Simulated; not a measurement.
# MoS2 (2H monolayer): the gap up the ladder of methods

Which level of theory is worth its cost for the gap of MoS2 (2H monolayer)?

Calculated with an electronic-structure code; density functionals, hybrids and G0W0, plane waves, PAW.

**Experimental background.**

- Gap 1.895 eV: optical gap, neutral A exciton PL peak; photoluminescence; 4 K; monolayer (pristine CVD-grown monolayer) (“Sulfur Vacancy Related Optical Transitions in Graded Alloys of MoxW1-xS2 Monolayers”, 2023, arxiv:2308.14990).

- Gap 2.5 eV: fundamental (single-particle) direct gap, lower bound from photocurrent onset; photocurrent spectroscopy; 77 K; monolayer (suspended monolayer device) (“Probing excitonic states in suspended two-dimensional semiconductors by photocurrent spectroscopy”, 2014, pmc:4198869).

- Gap 2.7 ± 0.01 eV: quasiparticle gap at K, electron density 1.8e12 cm-2; photoluminescence excitation spectroscopy; 80 K; monolayer on SiO2/Si (“Optically discriminating carrier-induced quasiparticle band gap and exciton energy renormalization in monolayer MoS2”, 2017, arxiv:1712.00820).

- Gap 1.91 eV: optical gap, A exciton transition from reflectance; reflectance spectroscopy; 300 K; monolayer (pristine monolayer) on SiO2/Si (“Room-Temperature Photoluminescence Mediated by Sulfur Vacancies in 2D Molybdenum Disulfide”, 2023, pmc:10373523).

- Gap 2.35 eV: quasiparticle gap from STS; scanning tunneling spectroscopy; monolayer (exfoliated monolayer on few-layer hBN, back gate 50 V) on hBN (“Impact of intrinsic and extrinsic imperfections on the electronic and optical properties of MoS2”, 2019, arxiv:1905.01242).

This is a selection; 32 further reports are not listed.

### Step 1. Set-up

The cell holds 3 atoms: 1 Mo and 2 S. Cell: a = 3.154 Å, b = 3.154 Å, c = 29.500 Å, α = 90.0°, β = 90.0°, γ = 120.0°. Vacuum lies along c.

The structure was relaxed with PBE-D3(BJ). The runs that relaxed it are not among those shown. The default PAW set here is soft_2. Its files were made with PBE. The Coulomb interaction is cut off across the vacuum.

### Step 2. PBE on the 9×9×1 mesh

Levels along a band path, at the cheap level, show where the edges lie and whether the meshes to come will hold them.

This step: DFT, PBE, plane waves, PAW.

input.yaml

```yaml
crystal:
  lattice:
    - [3.1539850766, 0.0, 0.0]
    - [-1.5769925383, 2.7314311995, 0.0]
    - [0.0, 0.0, 29.5]
  atoms:
    - { symbol: Mo, position: [0.3333333333, 0.6666666667, 0.5] }
    - { symbol: S, position: [0.6666666667, 0.3333333333, 0.553136382] }
    - { symbol: S, position: [0.6666666667, 0.3333333333, 0.446863618] }
  periodic: [true, true, false]
kpoints:
  mp_grid: { grid: [9, 9, 1] }
  band_path:
    path:
      - [0, 0, 0]
      - [0.5, 0, 0]
      - [0.3333333333333, 0.3333333333333, 0]
      - [0, 0, 0]
    npoints: 10
hamiltonian:
  xc: pbe
scf:
  occupations: { method: fermi_dirac, width: 0.02 }
  n_extra_bands: 5
output:
  eigenvalues: true
  write_density: true
  write_potential: true
  elf: true
  volumetric_format: npy
```

Started as:

```
$ dft run input.yaml --threads 3 --pin off --max-ram 92160MiB --backend cuda --events-out ev --progress --plain --runs-dir out --devices 1 --max-vram 13GiB  # rebuilt from the run's record
```

Numbers of over 12 decimals in the logs are rounded to 6 here.

Log:

```text
scf.n_extra_bands = 5 over 13 filled bands (N_el = 26.0): the run solves 18 bands
GPUs: using 1 of 1 available (devices: 1).
Engine: dft, x86_64-unknown-linux-gnu
Pseudopotentials: kind: paw
Pseudopotential: Mo, paw, valence charge 14, recommended cutoff 420 eV (normal), Mo.paw
Pseudopotential: S, paw, valence charge 6, recommended cutoff 420 eV (normal), S.paw
Functional definition: PBE
  parameter kappa = 0.804
  parameter beta = 0.066725
  exchange = pbe_x(kappa = kappa, mu = beta*pi^2/3)
  correlation = pbe_c(beta = beta)
device memory: the entry about to start is reckoned to put 1.6 GiB on a device that reports 39.7 GiB free (of which the cap on the GPU budget leaves the run 13.0 GiB)
GPU FFT provider: cuFFT
GPU libraries: cuBLAS 13.8.2, cuFFT 12.4.0, cuSOLVER 12.3.4
Crystal: 3 atoms, lattice volume = 254.139 Å³
Basis set: ecut = 420 eV, 4935 PW (Γ)
Bands: 18, of which v1, the nominal top of the filled ones, is band 13 counted from 1 (12 counted from 0)
Symmetry: 12 space group operations
Space group: P-6m2 (ITA 187), of the structure as read, at distance tolerance 6.3e-5 Å
k-points: 12 of 81 (time reversal used)
Non-local potential: Mo, projectors of the file, l = 0: 3, l = 1: 2, l = 2: 2, l = 3: 1
Non-local potential: S, projectors of the file, l = 0: 2, l = 1: 2, l = 2: 2
PAW form: soft (Blöchl's): semilocal exchange-correlation on the pseudo side does not see the compensation charge
PAW one-centre angular grid: Mo, 590 points (default); XC on 64 Gauss nodes
PAW one-centre angular grid: S, 110 points (default); XC on 64 Gauss nodes
Initial density: superposition of atomic densities (neutral atoms: chi_scale 0, normalization atom), corrected by the library's trained network
Initial wavefunctions: pseudopotential atomic-orbital guess
GPU buffer pool allocated for 115200 grid points (all kernels)
GPU transforms: local potential and band sums: pruned to the plane-wave sphere, on 24×24×200
Functional: x = pbe(κ = 0.804, μ = 0.219515), c = pbe(β = 0.066725)
SCF iter   1: F=—  HF=-6762.797486 eV  |F-HF|=—  |Δ(HF+E_count)|=         —  Δρ=2.54e-3  dr2=6.04e-3  ethr=1.77e-3  ⟨swp⟩=17.4  Hψ=2322  notcnv=0
preconditioner: auto → none  [insulator: Δε(μ)=1.778 eV  Ē_g=8.857 eV  σ=0.020 eV  W_gap=1.00  n_scr=16 (ndim 8)  ℏωp=9.9 eV  f_vac=0.761  D(μ)=0.00/eV (n_scr^D=0)  ε∞_Penn≈2.2]
SCF iter   2: F=—  HF=-6762.805539 eV  |F-HF|=—  |Δ(HF+E_count)|=   8.05e-3  Δρ=1.75e-3  dr2=1.25e-2  ethr=2.32e-5  ⟨swp⟩=4.0  Hψ=726  notcnv=0  defer=12
SCF iter   3: F=—  HF=-6762.806318 eV  |F-HF|=—  |Δ(HF+E_count)|=   7.79e-4  Δρ=1.36e-3  dr2=8.19e-3  ethr=2.32e-5  ⟨swp⟩=3.4  Hψ=490  notcnv=0  defer=12
SCF iter   4: F=—  HF=-6762.806707 eV  |F-HF|=—  |Δ(HF+E_count)|=   3.89e-4  Δρ=5.67e-4  dr2=1.51e-3  ethr=2.32e-5  ⟨swp⟩=2.1  Hψ=258  notcnv=0  defer=12
SCF iter   5: F=—  HF=-6762.806869 eV  |F-HF|=—  |Δ(HF+E_count)|=   1.63e-4  Δρ=9.79e-5  dr2=1.52e-5  ethr=5.82e-6  ⟨swp⟩=2.8  Hψ=338  notcnv=0  defer=12
SCF iter   6: F=—  HF=-6762.806887 eV  |F-HF|=—  |Δ(HF+E_count)|=   1.79e-5  Δρ=5.94e-5  dr2=2.45e-5  ethr=5.83e-8  ⟨swp⟩=3.2  Hψ=467  notcnv=0  defer=12
SCF iter   7: F=—  HF=-6762.806886 eV  |F-HF|=—  |Δ(HF+E_count)|=   1.39e-6  Δρ=2.42e-5  dr2=5.03e-6  ethr=5.83e-8  ⟨swp⟩=2.2  Hψ=306  notcnv=0  defer=12
SCF iter   8: F=-6762.806886 eV  HF=-6762.806886 eV  |F-HF|=2.32e-8  |Δ(HF+E_count)|=   4.67e-7  Δρ=4.65e-6  dr2=2.95e-8  ethr=3.85e-10  ⟨swp⟩=13.4  Hψ=1317  notcnv=0
SCF 1 converged in 8 iterations: F = -6762.806886 eV  dr2 = 2.95e-8
[...]
device memory: the entry about to start is reckoned to put 1.6 GiB on a device that reports 37.8 GiB free (of which the cap on the GPU budget leaves the run 13.0 GiB)
NSCF: frozen V_eff on 31 k-points, pencils in batches of 32, up to order 80
WARN: The output density's exchange-correlation potential varies sharply where the density is thin. Do not read a vacuum level from v_tot or v_xc, or from such a field of the output density. On a cell that repeats whose density bears no net charge and no dipole along the vacuum's axis use v_es (v_loc + v_h of the components); under efield.dipole_correction with no amplitude use v_es + v_field, which holds any externa [...]
SCF converged after 8 iterations
Free energy (F): -6762.806886 eV
Harris-Foulkes:  -6762.806886 eV  (|F-HF|=2.32e-8)
Internal energy: -6762.806886 eV  (E = F + TS)
E sigma→0 (E₀):  -6762.806886 eV
Fermi energy:    -5.031405 eV
--- Per-component energies (eV) ---
  E_band       = -575.822254
  E_kinetic    = 656.244565
  E_local      = -43989.746445  (includes V_loc(G=0)·N_el)
  E_nonlocal   = 199.140087
  E_hartree    = 21558.461499
  E_xc         = -378.539405
  E_vxc        = -405.024749  (∫ρ·V_xc dr)
  E_paw        = -4401.551205  (= ΣΔE_a)
  E_vpaw       = -153.366617  (= ΣTr[D̂ρ^β])
  E_aug_tail   = 0.000040  (compensation charges beyond the density's cutoff)
  E_ewald      = 19593.183980
  E_smearing   = -0.000000  (= −TS)
  E_closure    = 0.000000  (closes the sum)
  Σ components = -6762.806886   (vs F -6762.806886, Δ=0.00e0)
--- Band table (eV; the first three rows and the last of 12) ---
  k-point 0: bands = [... 9 lower, -7.7729, -7.3681, -7.3681, -6.0019, -3.0805, -3.0805, -2.8444, -2.8444, ... 1 higher]
  k-point 1: bands = [... 9 lower, -8.2985, -7.6534, -7.0115, -6.0898, -3.3120, -3.2755, -3.0459, -2.7732, ... 1 higher]
  k-point 2: bands = [... 9 lower, -8.2326, -7.7916, -7.1658, -6.5318, -3.7530, -3.4277, -3.0976, -2.1896, ... 1 higher]
  k-point 11: bands = [... 9 lower, -9.4707, -8.8374, -8.1192, -5.9200, -4.1430, -2.8844, -2.3041, -0.9169, ... 1 higher]
```

It took 6.6 s on 1 × NVIDIA H100 80GB HBM3 (shared by 6 runs) with 3 threads of AMD EPYC 7R13 (Zen 3), shared host; peak memory 0.96 GiB; 5.6 s of CPU time.

This step gave:

* filled bands: 13
* gap: 1.777 eV
* valence top at: K
* conduction bottom at: K
* least direct gap: 1.777 eV
* cell height: 29.5 Å
* thickness between outer atoms: 3.135 Å
* ionisation potential (top face): 5.920 eV
* electron affinity (top face): 4.143 eV

The gap is direct, at (0.333, 0.333, 0.000).

### Step 3. PBE+SOC on the 9×9×1 mesh

The many-body steps leave out spin-orbit coupling, so its effect is taken from a two-component run, with twice the bands.

This step: DFT, PBE with spin-orbit coupling, plane waves, PAW.

input.yaml, the sections that differ from step 2:

```yaml
kpoints:
  mp_grid: { grid: [9, 9, 1] }
  band_path:
    path: [[0.0, 0.0, 0.0], [0.5, 0.0, 0.0], [0.3333333333, 0.3333333333, 0.0]]
    npoints: 1
scf:
  occupations: { method: fixed }
  n_extra_bands: 10
magnetization:
  noncollinear: true
  spin_orbit: true
output:
  eigenvalues: true
# crystal, hamiltonian: as in step 2
```

Log:

```text
[...]
GPUs: using 1 of 1 available (devices: 1).
[...]
non-collinear run that drives no moment, with spin-orbit: no starting moment large enough to seed its density (crystal.atoms[].spin), no starting occupations that ask for one, no magnetisation constraint and no magnetic field, so the semilocal B_xc is pinned to zero
[...]
GPU FFT provider: cuFFT
GPU libraries: cuBLAS 13.8.2, cuFFT 12.4.0, cuSOLVER 12.3.4
Crystal: 3 atoms, lattice volume = 254.139 Å³
Basis set: ecut = 420 eV, 4935 PW (Γ)
Bands: 36, of which v1, the nominal top of the filled ones, is band 26 counted from 1 (25 counted from 0)
Symmetry: 12 space group operations + 12 with time reversal
[...]
k-points: 12 of 81 (time reversal used)
Projection manifold: j_resolved (fully-relativistic pseudo-atomic orbitals)
[...]
GPU buffer pool allocated for 115200 grid points (all kernels)
[...]
NSCF: frozen V_eff on 3 k-points
SCF converged after 10 iterations
Magnetization: |M| = 0.0000 μB,  M = (+0.0000, +0.0000, +0.0000) μB
Absolute magnetization: 0.0000 μB (∫|m|)
  site 0: m = (+0.0000, +0.0000, +0.0000) μB, |m| = 0.0000 μB  (R = 0.99 Å)
  site 1: m = (+0.0000, +0.0000, +0.0000) μB, |m| = 0.0000 μB  (R = 0.99 Å)
  site 2: m = (+0.0000, +0.0000, +0.0000) μB, |m| = 0.0000 μB  (R = 0.99 Å)
Free energy (F): -6763.985339 eV
[...]
Internal energy: -6763.985339 eV  (E = F + TS)
E sigma→0 (E₀):  -6763.985339 eV
Fermi energy:    -5.845110 eV
[...]
--- Band table (eV; the first three rows and the last of 12) ---
  k-point 0: bands = [... 22 lower, -7.3258, -7.3258, -5.9966, -5.9966, -3.1229, -3.1229, -3.0432, -3.0432, ... 6 higher]
  k-point 1: bands = [... 22 lower, -7.0120, -7.0120, -6.0856, -6.0856, -3.3268, -3.3268, -3.2623, -3.2623, ... 6 higher]
  k-point 2: bands = [... 22 lower, -7.1658, -7.1658, -6.5288, -6.5288, -3.7562, -3.7562, -3.4258, -3.4258, ... 6 higher]
  k-point 11: bands = [... 22 lower, -8.1319, -8.1085, -5.9919, -5.8451, -4.1461, -4.1433, -2.8989, -2.8664, ... 6 higher]
```

The job ended after 7.1 s (1 × NVIDIA H100 80GB HBM3 (shared by 6 runs) with 3 threads; peak memory 0.99 GiB).

This step gave:

```yaml
gap: 1.699 eV
valence_top_at: K
conduction_bottom_at: K
least_direct_gap: 1.699 eV
cell_height: 29.5 Å
thickness_between_outer_atoms: 3.135 Å
ionisation_potential_top_face: 5.845 eV
electron_affinity_top_face: 4.146 eV
```

The gap stands −0.08 eV against PBE.

### Step 4. HSE06 on the 9×9×1 mesh

HSE06 mixes in a quarter of exact exchange at short range. Exchange couples all pairs of k points, which makes a full band path dear, so levels are read on the mesh and at chosen points.

This step: DFT, HSE06, plane waves, PAW.

Changes to input.yaml since step 3:

```diff
@@ -16,9 +16,6 @@
 hamiltonian:
-  xc: pbe
+  xc: hse06
 scf:
   occupations: { method: fixed }
-  n_extra_bands: 10
-magnetization:
-  noncollinear: true
-  spin_orbit: true
+  n_extra_bands: 5
 output:
```

Log:

```text
[...]
GPUs: using 1 of 1 available (devices: 1).
[...]
davidson cushion auto → on  (no smearing: the cushion is to keep the highest requested band from converging to the state above it; pin scf.eigensolver.cushion to override)
[...]
GPU FFT provider: cuFFT
GPU libraries: cuBLAS 13.8.2, cuFFT 12.4.0, cuSOLVER 12.3.4
Crystal: 3 atoms, lattice volume = 254.139 Å³
Basis set: ecut = 420 eV, 4935 PW (Γ)
[...]
k-point 0: bands = [... 9 lower, -8.5469, -7.9924, -7.9924, -6.4902, -2.7735, -2.7735, -2.5443, -2.5443, ... 1 higher]
  k-point 1: bands = [... 9 lower, -9.1237, -8.3140, -7.6759, -6.6002, -3.0580, -2.9730, -2.7745, -2.4282, ... 1 higher]
  k-point 2: bands = [... 9 lower, -8.9741, -8.5545, -7.8784, -7.0993, -3.5512, -3.2045, -2.7718, -1.7684, ... 1 higher]
  k-point 11: bands = [... 9 lower, -10.4654, -9.7034, -8.9660, -6.3462, -4.0941, -2.5259, -1.9362, -0.3271, ... 1 higher]
  the weakly bound empty levels are not read free of the cell's end (exact_exchange)
[key lines of the parts left out:]
Free energy (F): -6765.825988 eV
Fermi energy:    -6.346226 eV
```

Wall time 21 s (1 × NVIDIA H100 80GB HBM3 (shared by 6 runs) with 3 threads); peak memory 1.5 GiB; 28 s of CPU time.

Numbers from this step:

- gap: 2.252 eV
- valence top at: K
- conduction bottom at: K
- least direct gap: 2.252 eV
- ionisation potential (top face): 6.346 eV
- electron affinity (top face): 4.094 eV

The gap stands +0.48 eV against PBE.

### Step 5. G0W0@PBE, 9×9×1 mesh, 337 empty bands, screening to 70 eV

Now the one-shot GW correction: screening in the RPA, then the self-energy of the levels asked for.

This step: G0W0 on PBE, plane waves, PAW.

Changes to input.yaml since step 4:

```diff
@@ -12,11 +12,12 @@
   mp_grid: { grid: [9, 9, 1] }
-  band_path:
-    path: [[0.0, 0.0, 0.0], [0.5, 0.0, 0.0], [0.3333333333, 0.3333333333, 0.0]]
-    npoints: 1
 hamiltonian:
-  xc: hse06
+  xc: pbe
 scf:
   occupations: { method: fixed }
-  n_extra_bands: 5
-output:
-  eigenvalues: true
+  convergence: { dr2_threshold: 1.0e-10 }
+gw:
+  n_empty_bands: 337
+  ecut_chi: 70.0
+  qp_bands: [v2, c2]
+  qp_kpoints: band_edges
+  screening: { model: contour_deformation }
```

Log:

```text
GPUs: using 1 of 1 available (devices: 1).
[...]
GPU FFT provider: cuFFT
GPU libraries: cuBLAS 13.8.2, cuFFT 12.4.0, cuSOLVER 12.3.4
Crystal: 3 atoms, lattice volume = 254.139 Å³
Basis set: ecut = 420 eV, 4935 PW (Γ)
Bands: 17, of which v1, the nominal top of the filled ones, is band 13 counted from 1 (12 counted from 0)
[... 1 set-up line as in the run before ...]
[...]
k-points: 12 of 81 (time reversal used)
[...]
1    15     -3.2757   -13.7554    -4.0052   -18.5739  0.7280    -2.4425    -2.4624  root
[...]
11    12     -8.1194   -19.9215     2.8036   -16.8732  0.6885    -8.3666    -8.3641  root
    11    13     -5.9202   -19.2579     0.4628   -18.8632  0.7237    -5.8521    -5.8520  root
    11    14     -4.1432   -16.2064    -3.5494   -20.5806  0.7208    -3.3004    -3.3184  root
    11    15     -2.8846   -12.6504    -4.3193   -17.7782  0.7240    -2.0542    -2.0761  root
[key lines of the parts left out:]
SCF converged after 11 iterations
Free energy (F): -6762.806886 eV
Fermi energy:    -5.920219 eV
```

It took 97 s on 1 × NVIDIA H100 80GB HBM3 (shared by 6 runs) with 3 threads; peak memory 1.7 GiB.

Numbers from this step:

- bands summed: 350
- plane waves in the screening matrix: 329
- G0W0 gap on the mesh: 2.534 eV
- k of the valence top: 0.3333, 0.3333, 0
- k of the conduction bottom: 0.3333, 0.3333, 0
- starting gap on the mesh: 1.777 eV
- least direct G0W0 gap on the computed points: 2.534 eV

The gap on the mesh goes from 1.78 eV to 2.53 eV, a correction of +0.76 eV. Between the two edge states, bare exchange in place of the xc potential would open the gap by 4.77 eV, and correlation takes back 4.01 eV.

### Step 6. All levels together

Times are wall times on 1 × NVIDIA H100 80GB HBM3 (shared by 6 runs) with 3 threads of AMD EPYC 7R13 (Zen 3), shared host, good to a factor of about two. G0W0 rows are gaps on the mesh, lowered by the amount that the mesh misses the start's edges, a rough step that assumes the same correction there, and left as they are where G0W0 moved an edge. Each GW time includes its own self-consistent start, and the row with a band path holds that path's cost.

```csv
level,mesh,"empty bands, cutoff",gap (eV),least direct gap (eV),time
PBE,9×9×1,-,1.78,1.78,6.6 s
PBE+SOC,9×9×1,-,1.70,1.70,7.1 s
HSE06,9×9×1,-,2.25,2.25,21 s
G0W0@PBE,9×9×1,"337, 70 eV",2.53,-,97 s
```

### Step 7. What came out

```yaml
pbe: 1.78 eV
pbe_soc: 1.70 eV
hse06: 2.25 eV
g0w0_pbe: 2.53 eV (350 bands)
how_g0w0_is_read: gap on the mesh, lowered by the amount that the mesh misses the start's edges, a rough step that assumes the same correction there
known_limits: not at the basis limit; coarse mesh for a sheet; no spin-orbit coupling
```

What this shows: No functional comes within 0.25 eV of G0W0@PBE. Of the functionals, HSE06 lies nearest G0W0@PBE (−0.28 eV), at 0.22 times its time. Spin-orbit coupling changes the PBE gap by −0.08 eV; only rows marked SOC hold it. Against experiment, by G0W0@PBE: the direct gap of 2.53 eV lies +0.64 eV from the measured 1.895 eV (exciton, 4 K, 2023); the direct gap of 2.53 eV lies +0.03 eV from the measured 2.5 eV (electronic, 77 K, lower bound, suspended, 2014); the gap of 2.53 eV lies −0.17 eV from the measured 2.7 ± 0.01 eV (electronic, 80 K, on SiO2/Si, 2017); the direct gap of 2.53 eV lies +0.62 eV from the measured 1.91 eV (exciton, 300 K, on SiO2/Si, 2023); the gap of 2.53 eV lies +0.18 eV from the measured 2.35 eV (electronic, on hBN, 2019). An exciton line or allowed optical edge lies below the quasiparticle gap by the binding energy; a forbidden edge can push the onset above it. The computed sheet is free-standing; a substrate or cover screens it further and lowers both gap and binding, while the exciton line moves little. The calculation has static nuclei and no excitons; a measured gap holds zero-point and thermal motion, which mostly lowers it. Bands and cutoff are finite, so the gap is not at the basis limit. The miss can reach some tenths of an eV and take either sign; the mesh is an error of its own. The mesh in the plane is coarse for a sheet; gap and any exciton binding can still move on denser ones.

[Paths, hosts, dates, memory and timing lines, banners, echoed tables and standing remarks are left out of the program output.]

[Logs are printed without paths, hosts, clocks, repeated set-up lines and the standing remarks that a program may print on its own settings, such as how far it seeks lower states.]

[Runs of the session that timed out or met a known fault of the program may be left out.]

[Cells called generated may have been cut or substituted from an entry of the Crystallography Open Database or the Materials Project.]

[Hosts, paths, dates, database ids (printed as entryN), source tags and the programs' standing remarks are cut or masked in the printed files.]
